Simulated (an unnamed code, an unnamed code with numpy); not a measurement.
# Band extrema and thermoelectric coefficients of AlN, part 3 of 3

How do electrons and holes move in AlN? Find the band edges, their curvature and the transport coefficients against doping.

unnamed code; DFT LDA, scalar-relativistic, plane waves, PAW.

So far, gap on the ground-state mesh (eV): step 2 (a first look on a coarse mesh) 4.24; step 3 (run at the given cell) 4.21; step 4 (band mesh and path) 4.21; step 7 (curvature at the band edges) 4.21.

The database entry behind the starting cell differs from later determinations by our own check (inner coordinate u about 0.002 short), so it need not match the best structure at ambient conditions.

### 8. Transport from the interpolated bands

Boltzmann transport with one relaxation time: doping only moves the chemical potential, and τ drops out of the Seebeck and Hall coefficients.

This step: DFT LDA, scalar-relativistic, plane waves, PAW (unnamed code with numpy post-processing).

Numbers from this step:

- hole density-of-states mass at 300 K: 1.68 m_e, all valleys
- electron density-of-states mass at 300 K: 0.31 m_e, all valleys; rough where light
- gap used: 4.211 eV

Rigid bands, constant relaxation time; rows that the mesh does not resolve are left out; y agrees with x. Transport, by row, the first 40 of 47 rows:

| T (K) | doping (cm^-3, + holes) | mu - E_VBM (eV) | S x (uV/K) | S z (uV/K) | sigma/tau x (1/(Ω m s)) | sigma/tau z (1/(Ω m s)) | kappa_e/tau x (W/(m K s)) | kappa_e/tau z (W/(m K s)) | S² sigma/tau x (W/(m K² s)) | S² sigma/tau z (W/(m K² s)) | R_H, B along z (cm³/C) | Lorenz number (1e-8 V²/K²) | conductivity mass (m_e) | minority/majority carriers | mean S with tau ~ 1/DOS (uV/K) |
| --- | --- | --- | --- | --- | --- | --- | --- | --- | --- | --- | --- | --- | --- | --- | --- |
| 300 | -1.00e21 | 4.93 | -39.7 | -50 | 5.49e19 | 7.19e19 | 4.18e14 | 5.39e14 | 8.63e10 | 1.80e11 | -0.0062 | 2.52 | 0.466 | 8.20e-85 | 14.2 |
| 300 | -3.00e20 | 4.672 | -23.3 | -24.2 | 2.08e19 | 2.10e19 | 1.51e14 | 1.55e14 | 1.12e10 | 1.23e10 | -0.0208 | 2.43 | 0.406 | 5.90e-80 | -8.7 |
| 300 | -1.00e20 | 4.447 | -45 | -44.2 | 7.85e18 | 8.02e18 | 5.55e13 | 5.68e13 | 1.59e10 | 1.57e10 | -0.0625 | 2.36 | 0.356 | 1.10e-75 | -19.2 |
| 300 | -3.00e19 | 4.316 | -91.8 | -90.3 | 2.52e18 | 2.62e18 | 1.65e13 | 1.71e13 | 2.12e10 | 2.14e10 | -0.208 | 2.17 | 0.331 | 5.60e-73 | -61.9 |
| 300 | -3.00e18 | 4.207 | -252.1 | -250.3 | 2.61e17 | 2.76e17 | 1.49e12 | 1.56e12 | 1.66e10 | 1.73e10 | -2.08 | 1.89 | 0.318 | 3.80e-70 | -209.1 |
| 300 | -1.00e18 | 4.175 | -343.2 | -341.2 | 8.73e16 | 9.27e16 | 4.88e11 | 5.14e11 | 1.03e10 | 1.08e10 | -6.23 | 1.86 | 0.316 | 4.00e-69 | -298.1 |
| 300 | -1.00e17 | 4.114 | -539.9 | -538 | 8.75e15 | 9.29e15 | 4.85e10 | 5.10e10 | 2.55e9 | 2.69e9 | -62.2 | 1.84 | 0.316 | 4.30e-67 | -493.9 |
| 300 | 1.00e17 | 0.163 | 789.3 | 737 | 8.10e14 | 7.32e15 | 4.97e9 | 3.32e10 | 5.05e8 | 3.97e9 | 54.9 | 1.61 | 0.946 | 4.30e-67 | 697.7 |
| 300 | 1.00e18 | 0.1034 | 590.9 | 538.8 | 8.11e15 | 7.30e16 | 4.97e10 | 3.32e11 | 2.83e9 | 2.12e10 | 5.48 | 1.61 | 0.947 | 4.30e-69 | 499.4 |
| 300 | 3.00e18 | 0.0747 | 496.4 | 444.4 | 2.44e16 | 2.18e17 | 1.49e11 | 9.97e11 | 6.00e9 | 4.31e10 | 1.83 | 1.62 | 0.95 | 4.70e-70 | 405.2 |
| 300 | 1.00e19 | 0.0426 | 393.4 | 341.9 | 8.15e16 | 7.19e17 | 5.01e11 | 3.32e12 | 1.26e10 | 8.40e10 | 0.545 | 1.63 | 0.959 | 4.10e-71 | 303.1 |
| 300 | 3.00e19 | 0.0114 | 300.5 | 250.7 | 2.47e17 | 2.08e18 | 1.53e12 | 9.90e12 | 2.23e10 | 1.31e11 | 0.18 | 1.68 | 0.983 | 4.10e-72 | 212.8 |
| 300 | 1.00e20 | -0.0291 | 202.9 | 157.8 | 8.48e17 | 6.28e18 | 5.47e12 | 3.24e13 | 3.49e10 | 1.56e11 | 0.052 | 1.81 | 1.06 | 2.60e-73 | 122.5 |
| 300 | 3.00e20 | -0.0817 | 127.6 | 88.7 | 2.62e18 | 1.54e19 | 1.89e13 | 9.06e13 | 4.28e10 | 1.21e11 | 0.0166 | 2.08 | 1.23 | 1.10e-74 | 56 |
| 300 | 1.00e21 | -0.1753 | 90.6 | 44.1 | 9.19e18 | 3.38e19 | 7.57e13 | 2.37e14 | 7.54e10 | 6.56e10 | 0.00805 | 2.49 | 1.62 | 9.00e-77 | 2.7 |
| 600 | -1.00e21 | 4.91 | -73.1 | -87.9 | 5.41e19 | 7.03e19 | 8.89e14 | 1.10e15 | 2.89e11 | 5.44e11 | -0.00625 | 2.69 | 0.474 | 1.10e-42 | 38.5 |
| 600 | -3.00e20 | 4.661 | -52.2 | -58.4 | 2.04e19 | 2.11e19 | 3.20e14 | 3.59e14 | 5.57e10 | 7.20e10 | -0.0209 | 2.69 | 0.409 | 4.40e-40 | -10.9 |
| 600 | -1.00e20 | 4.437 | -86.8 | -86.2 | 7.72e18 | 7.89e18 | 1.02e14 | 1.06e14 | 5.82e10 | 5.86e10 | -0.0626 | 2.22 | 0.362 | 1.00e-37 | -46.3 |
| 600 | -3.00e19 | 4.295 | -158.3 | -156.7 | 2.45e18 | 2.54e18 | 2.95e13 | 3.05e13 | 6.15e10 | 6.23e10 | -0.209 | 2 | 0.341 | 5.20e-36 | -112.6 |
| 600 | -1.00e19 | 4.212 | -241.2 | -239.3 | 8.34e17 | 8.68e17 | 9.53e12 | 9.87e12 | 4.85e10 | 4.97e10 | -0.625 | 1.9 | 0.333 | 7.80e-35 | -193.1 |
| 600 | -3.00e18 | 4.141 | -340.4 | -338.4 | 2.52e17 | 2.63e17 | 2.81e12 | 2.92e12 | 2.92e10 | 3.01e10 | -2.08 | 1.86 | 0.331 | 1.00e-33 | -290.9 |
| 600 | -1.00e18 | 4.081 | -433.8 | -431.7 | 8.41e16 | 8.79e16 | 9.33e11 | 9.68e11 | 1.58e10 | 1.64e10 | -6.25 | 1.84 | 0.33 | 9.90e-33 | -383.7 |
| 600 | -1.00e17 | 3.961 | -631.6 | -629.5 | 8.42e15 | 8.80e15 | 9.31e10 | 9.66e10 | 3.36e9 | 3.49e9 | -62.5 | 1.84 | 0.33 | 1.00e-30 | -581.3 |
| 600 | 1.00e17 | 0.3897 | 913.5 | 835.7 | 8.88e14 | 4.88e15 | 1.48e10 | 4.74e10 | 7.41e8 | 3.41e9 | 69.7 | 1.93 | 1.27 | 1.00e-30 | 787.3 |
| 600 | 1.00e18 | 0.2706 | 715.1 | 637.4 | 8.88e15 | 4.88e16 | 1.48e11 | 4.74e11 | 4.54e9 | 1.98e10 | 6.97 | 1.93 | 1.27 | 1.00e-32 | 588.9 |
| 600 | 3.00e18 | 0.2136 | 620.6 | 542.8 | 2.67e16 | 1.46e17 | 4.45e11 | 1.42e12 | 1.03e10 | 4.30e10 | 2.32 | 1.93 | 1.27 | 1.10e-33 | 494.4 |
| 600 | 1.00e19 | 0.1508 | 517.3 | 439.6 | 8.90e16 | 4.84e17 | 1.48e12 | 4.73e12 | 2.38e10 | 9.35e10 | 0.699 | 1.94 | 1.28 | 1.00e-34 | 391.1 |
| 600 | 3.00e19 | 0.0924 | 424 | 346.4 | 2.68e17 | 1.43e18 | 4.48e12 | 1.42e13 | 4.81e10 | 1.72e11 | 0.234 | 1.96 | 1.29 | 1.10e-35 | 297.7 |
| 600 | 1.00e20 | 0.0247 | 324.9 | 247.7 | 8.99e17 | 4.54e18 | 1.52e13 | 4.67e13 | 9.49e10 | 2.78e11 | 0.0717 | 2.03 | 1.33 | 8.70e-37 | 198.2 |
| 600 | 3.00e20 | -0.0463 | 243.3 | 166.5 | 2.75e18 | 1.20e19 | 4.69e13 | 1.36e14 | 1.63e11 | 3.33e11 | 0.0256 | 2.18 | 1.45 | 7.40e-38 | 114.1 |
| 600 | 1.00e21 | -0.1466 | 175.8 | 102.2 | 9.59e18 | 2.95e19 | 1.57e14 | 4.01e14 | 2.96e11 | 3.08e11 | 0.00961 | 2.45 | 1.74 | 3.20e-39 | 39.8 |
| 900 | -1.00e21 | 4.878 | -102.4 | -117.6 | 5.30e19 | 6.81e19 | 1.37e15 | 1.64e15 | 5.56e11 | 9.42e11 | -0.0063 | 2.8 | 0.485 | 2.00e-28 | 36.6 |
| 900 | -3.00e20 | 4.633 | -91.1 | -105.6 | 1.99e19 | 2.12e19 | 5.26e14 | 6.29e14 | 1.65e11 | 2.36e11 | -0.0211 | 3.07 | 0.416 | 1.60e-26 | -17 |
| 900 | -1.00e20 | 4.416 | -127.8 | -131.1 | 7.49e18 | 7.71e18 | 1.58e14 | 1.77e14 | 1.22e11 | 1.32e11 | -0.0629 | 2.41 | 0.373 | 7.90e-25 | -71.7 |
| 900 | -3.00e19 | 4.259 | -208 | -208.5 | 2.37e18 | 2.44e18 | 4.42e13 | 4.83e13 | 1.02e11 | 1.06e11 | -0.209 | 2.12 | 0.353 | 2.00e-23 | -151.6 |
| 900 | -1.00e19 | 4.153 | -295.2 | -295 | 8.02e17 | 8.30e17 | 1.44e13 | 1.56e13 | 6.99e10 | 7.23e10 | -0.628 | 2.02 | 0.347 | 2.40e-22 | -238.2 |
| 900 | -3.00e18 | 4.052 | -396.2 | -395.8 | 2.42e17 | 2.51e17 | 4.27e12 | 4.62e12 | 3.80e10 | 3.93e10 | -2.09 | 1.99 | 0.345 | 2.90e-21 | -338.9 |
| 900 | -1.00e18 | 3.965 | -490.1 | -489.7 | 8.08e16 | 8.38e16 | 1.42e12 | 1.53e12 | 1.94e10 | 2.01e10 | -6.28 | 1.98 | 0.344 | 2.70e-20 | -432.7 |
| 900 | -1.00e17 | 3.785 | -688.2 | -687.7 | 8.09e15 | 8.39e15 | 1.42e11 | 1.53e11 | 3.83e9 | 3.97e9 | -62.8 | 1.97 | 0.344 | 2.70e-18 | -630.7 |
| 900 | 1.00e17 | 0.6482 | 1006 | 913.2 | 9.53e14 | 3.47e15 | 2.41e10 | 6.14e10 | 9.65e8 | 2.90e9 | 86.5 | 2.26 | 1.57 | 2.70e-18 | 848.8 |

Mean of the diagonal. The Seebeck coefficient by p-type doping:

| p-type doping (cm^-3) | 300 K (μV/K) | 600 K (μV/K) | 900 K (μV/K) |
| --- | --- | --- | --- |
| 1.0e17 | 772 | 888 | 975 |
| 1.0e18 | 574 | 689 | 777 |
| 3.0e18 | 479 | 595 | 682 |
| 1.0e19 | 376 | 491 | 579 |
| 3.0e19 | 284 | 398 | 485 |
| 1.0e20 | 188 | 299 | 384 |
| 3.0e20 | 115 | 218 | 296 |
| 1.0e21 | 75.1 | 151 | 214 |

The density of states by energy, zero at the valence-band maximum; read off at these points:

| energy (eV) | density of states (states/eV/cell) |
| --- | --- |
| -1.4 | 2.83 |
| -1.2 | 3.75 |
| -1.0 | 4.30 |
| -0.8 | 4.54 |
| -0.6 | 2.51 |
| -0.4 | 1.66 |
| -0.2 | 0.522 |
| 0.0 | 0.0445 |
| 0.2 | 0 |
| 0.4 | 0 |
| 0.6 | 0 |
| 0.8 | 0 |
| 1.0 | 0 |
| 1.2 | 0 |
| 1.4 | 0 |
| 1.6 | 0 |
| 1.8 | 0 |
| 2.0 | 0 |
| 2.2 | 0 |
| 2.4 | 0 |
| 2.6 | 0 |
| 2.8 | 0 |
| 3.0 | 0 |
| 3.2 | 0 |
| 3.4 | 0 |
| 3.6 | 0 |
| 3.8 | 0 |
| 4.0 | 0 |
| 4.2 | 0.00250 |
| 4.4 | 0.0240 |
| 4.6 | 0.0415 |
| 4.8 | 0.0600 |
| 5.0 | 0.404 |
| 5.2 | 0.743 |
| 5.4 | 1.23 |
| 5.6 | 1.54 |

Settings: bands on 18×18×10 points, 1433 star functions (5 a point), sums on 108×108×60; no shift of the gap.

The thermal density-of-states mass of electrons, 0.31 mₑ, agrees with 0.31 mₑ from the curvature and the valley count.

### 9. Outcome

| Quantity | Value |
| --- | --- |
| gap | 4.211 eV, direct |
| valence-band maximum | Γ |
| conduction-band minimum | Γ |
| electron masses (mₑ) | 0.299, 0.31, 0.31 |
| hole masses (mₑ) | 0.233, 2.44, 2.44 |
| Seebeck coefficient at 300 K, p-type 1e19 cm⁻³ (x, y, z) | 393, 393, 342 µV/K |

What this shows: AlN has a direct gap of 4.21 eV at this level, from Γ to Γ, with conductivity masses of 0.31 mₑ (from the curvature) for electrons and 0.59 mₑ for holes. The conduction valley is nearly isotropic. At 1e20 cm⁻³ and 300 K the power factor over τ is larger for holes, by a factor of 4.8; equal relaxation times are assumed, which favours heavy bands. Between 1e17 and 1e18 cm⁻³ the Seebeck coefficient of holes falls by 198 µV/K, the (k/e) ln 10 = 198 µV/K a decade of a non-degenerate gas. Semilocal functionals usually give gaps that are too small, and light masses that are too light along with them. The cell is held at the given size, where this functional leaves a pressure of -4.7 GPa; gaps, masses and elastic constants belong to that cell. Heavy hole masses rest on level differences of a few meV, which the changing plane-wave count disturbs at this cutoff; they can be off by a quarter.

Measured cost of this study's runs, whether or not they are used above (unnamed code, LDA, AlN, cutoff 420 eV), all on 8 threads of Arm Neoverse V2, shared host:

| run | atoms | k-mesh | q-mesh | dense mesh | runs | wall time |
| --- | --- | --- | --- | --- | --- | --- |
| SCF | 4 | 6×6×4 | – | – | 1 | 0.33 s |
| relaxation of atoms | 4 | 9×9×6 | – | – | 1 | 2.1 s |
| SCF, dense-mesh levels and bands, from a saved state | 4 | 9×9×6 | – | 18×18×10 | 1 | 2.1 s |
| SCF and states at listed k-points, from a saved state | 4 | 9×9×6 | – | – | 4 | 0.68 to 1.9 s each |
| DFPT phonons | 4 | 9×9×6 | – | – | 1 | 14 s |
| SCF and states at listed k-points | 4 | 9×9×6 | – | – | 8 | 0.67 to 1.6 s each |
| DFPT phonons | 4 | 10×10×6 | 2×2×1 | – | 1 | 9.3 s |
| SCF and states at listed k-points | 16 | 3×3×3 | – | – | 37 | 0.93 to 2.1 s each |
| DFPT phonons | 4 | 12×12×6 | 4×4×2 | – | 3 | 1.8 min each |
| SCF and states at listed k-points | 128 | 2×2×2 | – | – | 13 | 61 s to 2 min each |
| cell relaxation | 4 | 12×12×6 | – | – | 2 | 2.5 to 2.9 s each |
| SCF and states at listed k-points, from a saved state | 4 | 12×12×6 | – | – | 2 | 0.91 to 0.93 s each |

Each time is that of one step. Some steps read the files of earlier runs, which need not all be listed here.

[Hosts, paths, dates, database ids (printed as entryN), source tags and the programs' standing remarks are cut or masked in the printed files.]
